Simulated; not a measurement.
Records of electronic-structure calculations.

```
! title: AgBr (Fm-3m): the cell at rest
! method: DFT PBE, scalar-relativistic, plane waves, PAW; PAW set soft_1
! program: unnamed code
! settings of one run: cutoff 420 eV, 8×8×8 k-mesh, fixed occupations, PAW set soft 1
! cost: 3 runs, 4.1 s in all on 4 threads of Arm Neoverse V1, shared host (the runs of this entry)
! notes: The database entry behind the starting cell differs from later determinations by our own check (about 0.6 % short of the room-temperature cell).
! space group after relaxation (within 0.01 Å): Fm-3m
! lattice constant a: 5.842 Å
! lattice constant b: 5.842 Å
! lattice constant c: 5.842 Å
! volume per atom: 24.9 Å³
! gap on the k-mesh: 0.688 eV
CELL_PARAMETERS angstrom
0.00000 2.92080 2.92080
2.92080 0.00000 2.92080
2.92080 2.92080 0.00000
ATOMIC_POSITIONS crystal
Ag 0.00000 0.00000 0.00000
Br 0.50000 0.50000 0.50000
```

[Logs are printed without paths, hosts, clocks, repeated set-up lines and the standing remarks that a program may print on its own settings, such as how far it seeks lower states.]

[Hosts, paths, dates, database ids (printed as entryN), source tags and the programs' standing remarks are cut or masked in the printed files.]
